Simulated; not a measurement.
# Lattice dynamics of CeSb (Fm-3m), part 3 of 3

How does CeSb (Fm-3m) vibrate, and is this structure a minimum?

DFT PBEsol, scalar-relativistic, plane waves, PAW.

So far. Step 7 (Relaxing to small forces for the phonons): The forces vanish by symmetry and the pressure is 0.000 GPa, within the tolerances set. The cell now holds 30.77 Å³/atom. Step 8 (Linear response at the zone centre): Before it was imposed, the acoustic sum rule was missed by 3.6e-5 eV/Å². Small misses are needed for a sound result but don't prove that mesh and cutoff are converged. The lowest optical mode is real, 156 cm⁻¹. The relaxed cell has a = 6.267 Å (conventional setting).

The database entry behind the starting cell differs from later determinations by our own check (about 0.3 % short), so it need not match the best structure at ambient conditions.

In doubt: a part-filled 4f shell, where there is one, can sit in one of many states (steps 2, 3, 4, 6, 7, 8, 9), so energies may not be the lowest and differences between runs may mislead; derivatives with an open 4f shell can jump between states (steps 2, 3, 4, 6, 7, 8, 9), which bears on forces and vibrations; warnings of the run leave room for a lower electronic state (steps 3, 4), so energies may not be the lowest and differences between runs may mislead.

## 9. Response at finite wavevector (continued)

Interpolated from a 4×4×4 q mesh. The phonon branches at the labelled points (cm⁻¹):

```csv
point,branch 1,branch 2,branch 3,branch 4,branch 5,branch 6
Γ,0,0,0,156,156,156
halfway,38,38,110,124,153,153
X,58,58,70,151,151,152
halfway,65,67,69,148,150,152
U,65,82,87,139,146,152
jump to K,65,82,87,139,146,152
halfway,38,86,98,133,137,152
Γ,0,0,0,156,156,156
halfway,63,63,74,143,143,146
L,109,109,117,117,122,138
halfway,81,87,118,120,142,146
W,63,63,119,123,152,152
halfway,58,68,84,143,151,152
X,58,58,70,151,151,152
```

The phonon branches as a text plot (rows in cm⁻¹):

```
    152 |**********************************             *********
    146 |  *      **   ****       **       ***       ****     *
    139 |   *    *       ***    **           **********      *
    133 |    **            **  **             *     *       *
    126 |      **            ***               *  **       *
    120 |                   ***                 ***********
    113 |       *           *  *               *           *
    107 |      *            ***                  ***
    100 |        *         *   **             * *  **       *
     94 |    **            *                   *    **       *
     88 |         **      *     *            **      **
     81 |                **      *                    **
     75 |   *       *   *                   **         **     *
     68 |            ******      *                      *   *****
     62 |             *    *      **       **            ***** **
     55 |         ****      *     **                          ***
     49 |  *     *           ***           *
     42 |       *                   *     *
     36 |      *                *   *
     29 |    **                  *       *
     23 | * *                     ** *
     16 |  *                        **  *
     10 | *                          *
      3 |*                            **
         Γ           X  U|K            Γ         L        W     X
```

The phonon density of states has structure finer than the step of the table below, so its rows give means over 5 cm⁻¹, whole bins alone (the curve runs from 1 to 155 cm⁻¹). Peaks (cm⁻¹: height): 115.0: 0.0633, 151.0: 0.268.

Tetrahedra on a 20×20×20 mesh, mean over bins of 2 cm-1. Interpolated from a 4×4×4 q mesh. Phonon density of states against wavenumber; means over each step:

```csv
wavenumber (cm⁻¹),phonon density of states (1/cm⁻¹/cell)
5,8.8e-5
10,5.5e-4
15,0.00143
20,0.00259
25,0.00412
30,0.00601
35,0.00841
40,0.0116
45,0.0158
50,0.0218
55,0.0319
60,0.0445
65,0.0471
70,0.0459
75,0.0400
80,0.0376
85,0.0368
90,0.0368
95,0.0372
100,0.0382
105,0.0390
110,0.0371
115,0.0495
120,0.0387
125,0.0555
130,0.0546
135,0.0600
140,0.0729
145,0.102
150,0.181
```

Phonopy on the run's constants, 15x15x15 mesh, Gaussian sigma 2.0 cm-1. Interpolated from a 4×4×4 q mesh. Partial phonon density of states against wavenumber; read off at these points; values in 1/cm⁻¹/cell:

```csv
wavenumber (cm⁻¹),Ce,Sb
-5.0,4.2e-6,4.2e-6
0.0,9.0e-5,7.8e-5
5.0,3.0e-5,3.0e-5
10.0,4.5e-4,3.9e-4
15.0,5.6e-4,4.9e-4
20.0,0.00189,0.00164
25.0,0.00195,0.00169
30.0,0.00324,0.00284
35.0,0.00402,0.00352
40.0,0.00763,0.0068
45.0,0.00748,0.00679
50.0,0.0113,0.0104
55.0,0.0172,0.0163
60.0,0.0221,0.0215
65.0,0.0245,0.0237
66.0,0.0251,0.0243
70.0,0.0226,0.0218
75.0,0.0196,0.0185
80.0,0.0210,0.0192
85.0,0.0181,0.0165
90.0,0.0200,0.0174
95.0,0.0211,0.0180
96.6,0.0242,0.0209
100.0,0.0178,0.0147
105.0,0.0228,0.0186
110.0,0.0185,0.0187
115.0,0.0164,0.0278
120.0,0.0159,0.0334
125.0,0.0231,0.0290
130.0,0.0277,0.0266
135.0,0.0295,0.0284
140.0,0.0386,0.0338
145.0,0.0536,0.0488
150.0,0.0889,0.0883
151.0,0.0889,0.0895
155.0,0.0218,0.0231
160.0,1.2e-4,1.3e-4
165.0,0,0
```

Second derivatives of the energy by pair, one row for each kind of neighbour of each atom listed. Each entry sums the pair over the periodic images of the supercell that the q mesh stands for, and in a polar crystal it holds the long-range dipole part too. Force constants by pair, by row:

```csv
atom,neighbour,distance (Å),third of the trace (eV/Å²),along the pair's line (eV/Å²)
Ce1,itself,0,6.898,–
Ce1,Sb,3.134,-0.9259,-2.426
Ce1,Ce,4.432,-0.1059,-0.3832
Ce1,Sb,5.428,-0.0212,-0.0688
Ce1,Ce,6.267,-0.0493,-0.1684
Ce1,Sb,7.007,0.0043,0.0084
Sb2,itself,0,6.08,–
Sb2,Ce,3.134,-0.9259,-2.426
Sb2,Sb,4.432,-0.012,-0.0707
Sb2,Ce,5.428,-0.0212,-0.0688
Sb2,Sb,6.267,-0.0371,-0.1149
Sb2,Ce,7.007,0.0043,0.0084
```

Harmonic thermodynamic functions per atom, from the density of states. Interpolated from a 4×4×4 q mesh. Thermodynamic functions, by row:

```csv
T (K),F_vib (meV/atom),S (J/mol-atom/K),C_V (J/mol-atom/K)
0,20.56,0,0
50,19.51,6.416,11.84
100,13.17,17.72,20.04
200,-13.85,33.05,23.55
300,-53.46,42.78,24.31
400,-101.6,49.81,24.58
500,-156.2,55.31,24.71
600,-215.9,59.83,24.78
700,-280,63.65,24.82
800,-347.7,66.97,24.85
900,-418.6,69.89,24.87
1000,-492.5,72.52,24.88
```

Harmonic mean-square displacement, third of the trace. Interpolated from a 4×4×4 q mesh. Mean square displacements, by row:

```csv
T (K),Ce1 U_eq (Å²),Sb2 U_eq (Å²)
0,0.00129,0.00146
100,0.00286,0.00313
300,0.00785,0.00856
600,0.01555,0.01695
```

Symmetry leaves 8 wavevectors to solve. The lowest mode among them, the acoustic zeros apart, lies at q = (0, 0.25, 0.25) and is real, 37.5 cm⁻¹.

## 10. Summary of results

| Item | Value |
| --- | --- |
| space group after relaxation (within 0.01 Å) | Fm-3m |
| volume per atom | 30.8 Å³ |
| electronic character | no gap on this mesh |
| highest optical mode at the zone centre (no LO-TO term) | 156 cm⁻¹ |
| lowest optical zone-centre mode | 156 cm⁻¹ |
| lowest mode on the q mesh (acoustic modes at Γ apart) | 37.5 cm⁻¹ |
| highest frequency on the path or at a solved wavevector | 156 cm⁻¹ |
| zero-point energy per atom | 20.6 meV |
| heat capacity at 300 K | 24.3 J/(mol atoms K) |
| vibrational entropy at 300 K | 42.8 J/(mol atoms K) |
| Debye temperature (second moment) | 216 K |
| imaginary modes on the 4×4×4 q mesh | none |
| net magnetic moment of the cell as run | 0.770 μB |

The structure is a minimum as far as tested: no mode is imaginary at the 8 irreducible wavevectors of the 4×4×4 mesh, and the softest away from the acoustic zeros lies at 38 cm⁻¹. The optical modes at Γ form one degenerate level at 156 cm⁻¹. The magnetic state is the one that the run reached from its starting moments; a lower one was not ruled out. With no gap, or one that is small against the smearing, the frequencies hang on the k mesh and the smearing, most of all near Kohn anomalies. The 4f shell is treated without a U, so valence and screening may be off. Spin-orbit coupling is left out, which can matter for the heavy elements here. A phonon run warned that its eigensolver left some bands unconverged in a pass. These are harmonic frequencies at zero temperature: anharmonic shifts, linewidths and thermal expansion are left out.

Measured cost of this study's runs, whether or not they are used above (PBEsol, spin-polarised, CeSb, cutoff 420 eV), all on 8 threads of Intel Xeon Platinum 8488C (Sapphire Rapids), shared host:

| run | atoms | k-mesh | q-mesh | runs | wall time |
| --- | --- | --- | --- | --- | --- |
| SCF | 2 | 8×8×8 | – | 1 | 2.6 s |
| SCF | 4 | 9×9×9 | – | 1 | 9.4 s |
| SCF | 4 | 6×6×6 | – | 1 | 6.9 s |
| SCF | 2 | 6×6×6 | – | 1 | 1.3 s |
| cell relaxation | 2 | 12×12×12 | – | 2 | 6.4 to 9.3 s each |
| DFPT phonons | 2 | 12×12×12 | – | 1 | 20 s |
| DFPT phonons | 2 | 12×12×12 | 4×4×4 | 1 | 8.1 min |

[Logs are printed without paths, hosts, clocks, repeated set-up lines and the standing remarks that a program may print on its own settings, such as how far it seeks lower states.]

[Hosts, paths, dates, database ids (printed as entryN), source tags and the programs' standing remarks are cut or masked in the printed files.]
